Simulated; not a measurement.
**Phonons of Al2Pt (Fm-3m) against volume**

Wanted: mode Grüneisen parameters of Al2Pt (Fm-3m).

Main program and level: unnamed code; DFT PBEsol, scalar-relativistic, plane waves, PAW; PAW set soft_1.

Report form: the programs' logs are mostly left out.

The database entry behind the starting cell differs from later determinations by our own check (0.1 to 0.3 % short, probably kX units), so it need not match the best structure at ambient conditions.

## 1. Set-up

The structure is cubic, space group Fm-3m (No. 225). Conventional cell: a = 5.896 Å, b = 5.896 Å, c = 5.896 Å, α = 90.00°, β = 90.00°, γ = 90.00°. Nearest to Al lie 4 Pt at 2.55 Å. Nearest to Pt lie 8 Al at 2.55 Å. Farther neighbours are not listed.

## 2. The dispersion

The cell comes from relaxations at this level that are not shown. Stability and thermal properties need the whole zone. Linear response on a 4×4×4 q mesh gives force constants as far as a supercell of that size would.

File input.yaml:

```yaml
crystal:
  lattice:
    - [0.0, 2.9478597694, 2.9478597694]
    - [2.9478597694, 0.0, 2.9478597694]
    - [2.9478597694, 2.9478597694, 0.0]
  atoms:
    - { symbol: Al, position: [0.25, 0.25, 0.25] }
    - { symbol: Al, position: [0.75, 0.75, 0.75] }
    - { symbol: Pt, position: [0.0, 0.0, 0.0] }
kpoints:
  mp_grid: { grid: [12, 12, 12] }
hamiltonian:
  xc: pbesol
  pseudopotentials: { kind: paw, paw: { folder: soft_1 }, xc_functional: pbe }
scf:
  occupations: { method: methfessel_paxton, width: 0.2 }
output:
  eigenvalues: true
phonons:
  method: dfpt
  qmesh: [4, 4, 4]
  temperatures: { t_max: 1000, t_step: 50 }
  qpath:
    path:
      - [[0.0, 0.0, 0.0], [0.5, 0.0, 0.5], [0.625, 0.25, 0.625]]
      - [[0.375, 0.375, 0.75], [0.0, 0.0, 0.0], [0.5, 0.5, 0.5], [0.5, 0.25, 0.75], [0.5, 0.0, 0.5]]
    npoints: 10
```

Command:

```bash
$ dft run input.yaml --threads 4 --pin off --max-ram 10240MiB --backend cpu --events-out ev --progress --plain --runs-dir out
```

It took 4.6 min on 4 threads of Arm Neoverse V2, shared host; peak memory 3 GiB; 18 min of CPU time.

Numbers from this step:

```yaml
volume_per_atom: 17.08 Å³
gap_on_the_k_mesh: 0 eV
sum_rule_residual_before_enforcement: 1.53e-4 eV/Å²
lowest_frequency_on_the_path: 0 cm⁻¹
point_group: m-3m
highest_frequency_on_the_path_or_at_a_solved_wavevector: 329.4 cm⁻¹
mean_frequency: 209.5 cm⁻¹
debye_temperature_second_moment: 423 K
logarithmic_mean_frequency: 183.1 cm⁻¹
highest_optical_mode_at_the_zone_centre_no_lo_to_term: 294.4 cm⁻¹
lowest_optical_zone_centre_mode: 238.3 cm⁻¹
lowest_mode_on_the_q_mesh_acoustic_modes_at_gamma_apart: 47.67 cm⁻¹
zero_point_energy_per_atom: 38.96 meV
heat_capacity_at_300_k: 22.66 J/(mol atoms K)
vibrational_entropy_at_300_k: 29.38 J/(mol atoms K)
edges_of_the_widest_gap_between_branches_on_path_and_mesh: 136.9, 207.7 cm⁻¹
```

Frequencies (cm⁻¹) solved at each irreducible wavevector; negative means imaginary. Frequencies by wavevector, by row:

| q in reciprocal lattice units | star | mode 1 | mode 2 | mode 3 | mode 4 | mode 5 | mode 6 | mode 7 | mode 8 | mode 9 |
| --- | --- | --- | --- | --- | --- | --- | --- | --- | --- | --- |
| 0 0 0 | 1 | 0 | 0 | 0 | 238.3 | 238.3 | 238.3 | 294.4 | 294.4 | 294.4 |
| 0 0 0.25 | 8 | 47.7 | 47.7 | 99.2 | 246.7 | 246.7 | 248.4 | 287.3 | 287.3 | 287.3 |
| 0 0 -0.5 | 4 | 69.9 | 69.9 | 136.8 | 268.1 | 268.1 | 271 | 271.2 | 271.2 | 276.8 |
| 0 0.25 0.25 | 6 | 65.7 | 65.7 | 102.6 | 235 | 235 | 251 | 274 | 305.1 | 305.1 |
| 0 0.25 -0.5 | 24 | 83.3 | 86.4 | 126.7 | 224.6 | 243 | 244.6 | 295.1 | 296.6 | 309.7 |
| 0 0.25 -0.25 | 12 | 65.7 | 86.3 | 118.1 | 227.2 | 261.7 | 267.2 | 269.5 | 283.6 | 311.5 |
| 0 -0.5 -0.5 | 3 | 104.7 | 104.7 | 136.9 | 208.2 | 232.2 | 232.2 | 308 | 308 | 324.1 |
| 0.25 -0.5 -0.25 | 6 | 76.7 | 114.8 | 114.8 | 209 | 230 | 273.9 | 273.9 | 306.9 | 329.4 |

Symmetry leaves 8 wavevectors to solve. The lowest mode among them, the acoustic zeros apart, lies at q = (0, 0, 0.25) and is real, 47.7 cm⁻¹.

## 3. Relaxing at another volume, volume ratio 0.97

The volume is scaled by 0.97 and held; symmetry leaves nothing to relax, so this is a single point. The modes can then be followed against volume.

input.yaml, the sections that differ from step 2:

```yaml
crystal:
  lattice:
    - [0.0, 2.9180813721, 2.9180813721]
    - [2.9180813721, 0.0, 2.9180813721]
    - [2.9180813721, 2.9180813721, 0.0]
  atoms:
    - { symbol: Al, position: [0.25, 0.25, 0.25] }
    - { symbol: Al, position: [0.75, 0.75, 0.75] }
    - { symbol: Pt, position: [0.0, 0.0, 0.0] }
output:
  forces: true
  stress: true
  eigenvalues: true
# kpoints, hamiltonian, scf: as in step 2
# phonons: removed
```

Elapsed: 0.86 s, on 4 threads; peak memory 0.36 GiB; 2.7 s of CPU time.

This step gave:

| Property | Result |
| --- | --- |
| pressure | 4.533 GPa |
| volume per atom | 16.57 Å³ |

The run ends at a pressure of 4.53 GPa.

## 4. Phonons at the other volume, volume ratio 0.97

The phonons are repeated at this volume on the same k and q meshes.

input.yaml: that of step 3 with these lines changed.

```diff
@@ -17,4 +17,11 @@
 output:
-  forces: true
-  stress: true
   eigenvalues: true
+phonons:
+  method: dfpt
+  qmesh: [4, 4, 4]
+  temperatures: { t_max: 1000, t_step: 50 }
+  qpath:
+    path:
+      - [[0.0, 0.0, 0.0], [0.5, 0.0, 0.5], [0.625, 0.25, 0.625]]
+      - [[0.375, 0.375, 0.75], [0.0, 0.0, 0.0], [0.5, 0.5, 0.5], [0.5, 0.25, 0.75], [0.5, 0.0, 0.5]]
+    npoints: 10
```

It took 4.4 min on 4 threads; peak memory 2.9 GiB.

This step gave:

| Item | Value |
| --- | --- |
| sum-rule residual before enforcement | 7.32e-5 eV/Å² |
| highest frequency on the path or at a solved wavevector | 346.8 cm⁻¹ |
| mean frequency | 221.2 cm⁻¹ |
| Debye temperature (second moment) | 448 K |
| logarithmic mean frequency | 191.8 cm⁻¹ |
| highest optical mode at the zone centre (no LO-TO term) | 311.7 cm⁻¹ |
| lowest optical zone-centre mode | 254.6 cm⁻¹ |
| lowest mode on the q mesh (acoustic modes at Γ apart) | 47.74 cm⁻¹ |
| zero-point energy per atom | 41.13 meV |
| heat capacity at 300 K | 22.41 J/(mol atoms K) |
| vibrational entropy at 300 K | 28.35 J/(mol atoms K) |
| edges of the widest gap between branches, on path and mesh | 144.4, 221.1 cm⁻¹ |

Frequencies (cm⁻¹) solved at each irreducible wavevector; negative means imaginary. Frequencies by wavevector, by row:

```csv
q in reciprocal lattice units,star,mode 1,mode 2,mode 3,mode 4,mode 5,mode 6,mode 7,mode 8,mode 9
0 0 0,1,0,0,0,254.6,254.6,254.6,311.7,311.7,311.7
0 0 0.25,8,47.7,47.7,103.4,263.1,263.1,263.6,304.5,304.5,304.9
0 0 -0.5,4,70.7,70.7,142.1,285.5,285.5,287,287,287.6,293
0 0.25 0.25,6,66.1,66.1,108.1,250,250,266.6,291,323.2,323.2
0 0.25 -0.5,24,84.6,87.8,131.9,239,257.6,259.6,313.2,314.8,327.1
0 0.25 -0.25,12,66.3,87.6,122.7,241.4,278.8,282.7,287.2,299.7,329.7
0 -0.5 -0.5,3,107.1,107.1,144.4,221.4,245.9,245.9,326.6,326.6,342.1
0.25 -0.5 -0.25,6,76.9,118.8,118.8,222.6,243.2,290.3,290.3,326.1,346.8
```

The highest optical mode at the zone centre (no LO-TO term) is 311.7 cm⁻¹, +17.3 cm⁻¹ against the base run.

## 5. Relaxing at another volume, volume ratio 1.03

The volume is scaled by 1.03 and held; symmetry leaves nothing to relax, so this is a single point. The modes can then be followed against volume.

input.yaml, the sections that differ from step 4:

```yaml
crystal:
  lattice:
    - [0.0, 2.9770483981, 2.9770483981]
    - [2.9770483981, 0.0, 2.9770483981]
    - [2.9770483981, 2.9770483981, 0.0]
  atoms:
    - { symbol: Al, position: [0.25, 0.25, 0.25] }
    - { symbol: Al, position: [0.75, 0.75, 0.75] }
    - { symbol: Pt, position: [0.0, 0.0, 0.0] }
output:
  forces: true
  stress: true
  eigenvalues: true
# kpoints, hamiltonian, scf: as in step 4
# phonons: removed
```

The job ended after 0.9 s (4 threads; peak memory 0.36 GiB; 2.9 s of CPU time).

This step gave:

- pressure: -3.847 GPa
- volume per atom: 17.59 Å³

The run ends at a pressure of -3.85 GPa.

## 6. Phonons at the other volume, volume ratio 1.03

input.yaml: that of step 5 with these lines changed.

```diff
@@ -17,4 +17,11 @@
 output:
-  forces: true
-  stress: true
   eigenvalues: true
+phonons:
+  method: dfpt
+  qmesh: [4, 4, 4]
+  temperatures: { t_max: 1000, t_step: 50 }
+  qpath:
+    path:
+      - [[0.0, 0.0, 0.0], [0.5, 0.0, 0.5], [0.625, 0.25, 0.625]]
+      - [[0.375, 0.375, 0.75], [0.0, 0.0, 0.0], [0.5, 0.5, 0.5], [0.5, 0.25, 0.75], [0.5, 0.0, 0.5]]
+    npoints: 10
```

The job ended after 4.2 min (4 threads; peak memory 3 GiB).

Numbers from this step:

| Item | Value |
| --- | --- |
| sum-rule residual before enforcement | 1.08e-4 eV/Å² |
| highest frequency on the path or at a solved wavevector | 312.8 cm⁻¹ |
| mean frequency | 198.2 cm⁻¹ |
| Debye temperature (second moment) | 399 K |
| logarithmic mean frequency | 174.5 cm⁻¹ |
| highest optical mode at the zone centre (no LO-TO term) | 278.0 cm⁻¹ |
| lowest optical zone-centre mode | 222.8 cm⁻¹ |
| lowest mode on the q mesh (acoustic modes at Γ apart) | 47.44 cm⁻¹ |
| zero-point energy per atom | 36.86 meV |
| heat capacity at 300 K | 22.89 J/(mol atoms K) |
| vibrational entropy at 300 K | 30.45 J/(mol atoms K) |
| edges of the widest gap between branches, on path and mesh | 131.4, 194.8 cm⁻¹ |

Frequencies (cm⁻¹) solved at each irreducible wavevector; negative means imaginary. Frequencies by wavevector, by row:

```csv
q in reciprocal lattice units,star,mode 1,mode 2,mode 3,mode 4,mode 5,mode 6,mode 7,mode 8,mode 9
0 0 0,1,0,0,0,222.8,222.8,222.8,278,278,278
0 0 0.25,8,47.4,47.4,95.1,231,231,233.8,270.6,270.9,270.9
0 0 -0.5,4,68.9,68.9,131.4,251.5,251.5,255.4,255.9,255.9,261.1
0 0.25 0.25,6,65.1,65.1,97.3,220.6,220.6,235.9,257.8,287.9,287.9
0 0.25 -0.5,24,81.7,84.8,121.5,210.8,228.9,230.1,277.8,279.3,293.2
0 0.25 -0.25,12,64.8,84.8,113.4,213.6,245.4,252.3,252.6,268.3,294.2
0 -0.5 -0.5,3,102.1,102.1,129.8,195.5,219,219,290.4,290.4,307
0.25 -0.5 -0.25,6,76.1,110.8,110.8,195.9,217.3,258.2,258.2,288.6,312.8
```

The highest optical mode at the zone centre (no LO-TO term) is 278.0 cm⁻¹, -16.5 cm⁻¹ against the base run.

## 7. Grüneisen parameters

The Grüneisen parameter of a mode is minus the logarithmic change of its frequency with volume, −d ln ω / d ln V; weighted by heat capacity it gives the expansion.

This step gave:

```
bulk modulus : 139.6 GPa
```

Phonon branches along the path, in cm⁻¹:

```csv
point,branch 1,branch 2,branch 3,branch 4,branch 5,branch 6,branch 7,branch 8,branch 9
Γ,0,0,0,238,238,238,294,294,294
halfway,66,66,103,235,235,251,274,305,305
X,105,105,137,208,232,232,308,308,324
halfway,102,102,132,208,235,236,305,305,325
U,93,102,121,211,243,243,296,300,324
jump to K,93,102,121,211,243,243,296,300,324
halfway,52,65,110,233,257,266,273,277,306
Γ,0,0,0,238,238,238,294,294,294
halfway,48,48,99,247,247,248,287,287,287
L,70,70,137,268,268,271,271,271,277
halfway,76,89,126,229,242,271,272,296,310
W,77,115,115,209,230,274,274,307,329
halfway,91,106,129,208,231,246,298,307,326
X,105,105,137,208,232,232,308,308,324
```

The same for volume x 0.97:

```
point  branch 1  branch 2  branch 3  branch 4  branch 5  branch 6  branch 7  branch 8  branch 9
    Γ         0         0         0       255       255       255       312       312       312
    X       107       107       144       221       246       246       327       327       342
    U        94       104       126       224       257       258       314       318       342
    K        94       104       126       224       257       258       314       318       342
    Γ         0         0         0       255       255       255       312       312       312
    L        71        71       142       286       286       287       287       288       293
    W        77       119       119       223       243       290       290       326       347
    X       107       107       144       221       246       246       327       327       342
```

The same for volume x 1.03:

| point | branch 1 | branch 2 | branch 3 | branch 4 | branch 5 | branch 6 | branch 7 | branch 8 | branch 9 |
| --- | --- | --- | --- | --- | --- | --- | --- | --- | --- |
| Γ | 0 | 0 | 0 | 223 | 223 | 223 | 278 | 278 | 278 |
| X | 102 | 102 | 130 | 196 | 219 | 219 | 290 | 290 | 307 |
| U | 91 | 99 | 116 | 198 | 229 | 229 | 278 | 283 | 307 |
| K | 91 | 99 | 116 | 198 | 229 | 229 | 278 | 283 | 307 |
| Γ | 0 | 0 | 0 | 223 | 223 | 223 | 278 | 278 | 278 |
| L | 69 | 69 | 131 | 252 | 252 | 255 | 256 | 256 | 261 |
| W | 76 | 111 | 111 | 196 | 217 | 258 | 258 | 289 | 313 |
| X | 102 | 102 | 130 | 196 | 219 | 219 | 290 | 290 | 307 |

Mode Grueneisen parameter -dln(w)/dln(V), modes matched by rank; at Γ the acoustic branches take the value of a neighbouring point of the path. Mode grüneisen parameters along the path, in :

| point | branch 1 | branch 2 | branch 3 | branch 4 | branch 5 | branch 6 | branch 7 | branch 8 | branch 9 |
| --- | --- | --- | --- | --- | --- | --- | --- | --- | --- |
| Γ | -1.04 | -1.04 | 1.48 | 2.22 | 2.22 | 2.22 | 1.91 | 1.91 | 1.91 |
| halfway | 0.25 | 0.25 | 1.75 | 2.08 | 2.08 | 2.04 | 2.02 | 1.93 | 1.93 |
| X | 0.80 | 0.80 | 1.78 | 2.07 | 1.93 | 1.93 | 1.96 | 1.96 | 1.80 |
| halfway | 0.77 | 0.77 | 1.66 | 2.11 | 1.92 | 1.93 | 1.97 | 1.98 | 1.78 |
| U | 0.68 | 0.79 | 1.35 | 2.10 | 1.92 | 1.98 | 2.02 | 1.97 | 1.77 |
| jump to K | 0.68 | 0.79 | 1.35 | 2.10 | 1.92 | 1.98 | 2.02 | 1.97 | 1.77 |
| halfway | 0.16 | 0.08 | 1.47 | 2.09 | 2.19 | 1.90 | 2.07 | 1.93 | 1.93 |
| Γ | -0.99 | 0.00 | 1.29 | 2.22 | 2.22 | 2.22 | 1.91 | 1.91 | 1.91 |
| halfway | 0.11 | 0.11 | 1.39 | 2.17 | 2.17 | 2.00 | 1.97 | 1.95 | 1.97 |
| L | 0.43 | 0.43 | 1.30 | 2.11 | 2.11 | 1.94 | 1.91 | 1.95 | 1.92 |
| halfway | 0.42 | 0.77 | 1.21 | 2.07 | 1.99 | 2.03 | 1.97 | 2.01 | 1.82 |
| W | 0.17 | 1.16 | 1.16 | 2.13 | 1.88 | 1.95 | 1.95 | 2.04 | 1.72 |
| halfway | 0.58 | 0.86 | 1.58 | 2.12 | 1.90 | 1.94 | 1.97 | 2.00 | 1.77 |
| X | 0.80 | 0.80 | 1.78 | 2.07 | 1.93 | 1.93 | 1.96 | 1.96 | 1.80 |

(dS/dlnV)/C_V. The thermodynamic Grueneisen parameter by temperature:

```
temperature (K)  thermodynamic Grueneisen parameter
             50                               0.766
            100                                1.28
            150                                1.44
            200                                1.50
            250                                1.53
            300                                1.54
            350                                1.55
            400                                1.56
            450                                1.56
            500                                1.57
            550                                1.57
            600                                1.57
            650                                1.57
            700                                1.57
            750                                1.57
            800                                1.57
            850                                1.57
            900                                1.58
            950                                1.58
           1000                                1.58
```

Gamma C_V/(B V) at the static volume. Table of volume expansion by temperature:

```
temperature (K)  volume expansion (1e-6/K)
             50                       2.89
            100                       11.3
            150                       17.7
            200                       21.2
            250                       23.2
            300                       24.4
            350                       25.1
            400                       25.7
            450                       26.0
            500                       26.3
            550                       26.5
            600                       26.6
            650                       26.8
            700                       26.8
            750                       26.9
            800                       27.0
            850                       27.0
            900                       27.1
            950                       27.1
           1000                       27.1
```

## 8. What came out

```yaml
bulk_modulus: 140 GPa
thermodynamic_grueneisen_parameter_at_300_k: 1.545
volume_expansion_at_300_k_estimated: 24.38 × 10⁻⁶ K⁻¹
```

In words: By this estimate the volume grows by 24.4 × 10⁻⁶ per kelvin at 300 K. The highest optical mode at Γ goes from 312 to 278 cm⁻¹ as the cell grows, a Grüneisen parameter of 1.91. Mode parameters on the path run from -1.0 to 2.2, with a median of 1.9. Modes with negative values stiffen as the cell grows and pull against the expansion. Branches are matched by rank, so values near crossings are rough. The expansion is the Grüneisen estimate at the static volume, with the static bulk modulus. With no gap, or one that is small against the smearing, the frequencies hang on the k mesh and the smearing, most of all near Kohn anomalies. Spin-orbit coupling is left out, which can matter for the heavy elements here. The PAW files were made for PBE and serve the other functionals too.

[Logs are printed without paths, hosts, clocks, repeated set-up lines and the standing remarks that a program may print on its own settings, such as how far it seeks lower states.]

[Hosts, paths, dates, database ids (printed as entryN), source tags and the programs' standing remarks are cut or masked in the printed files.]
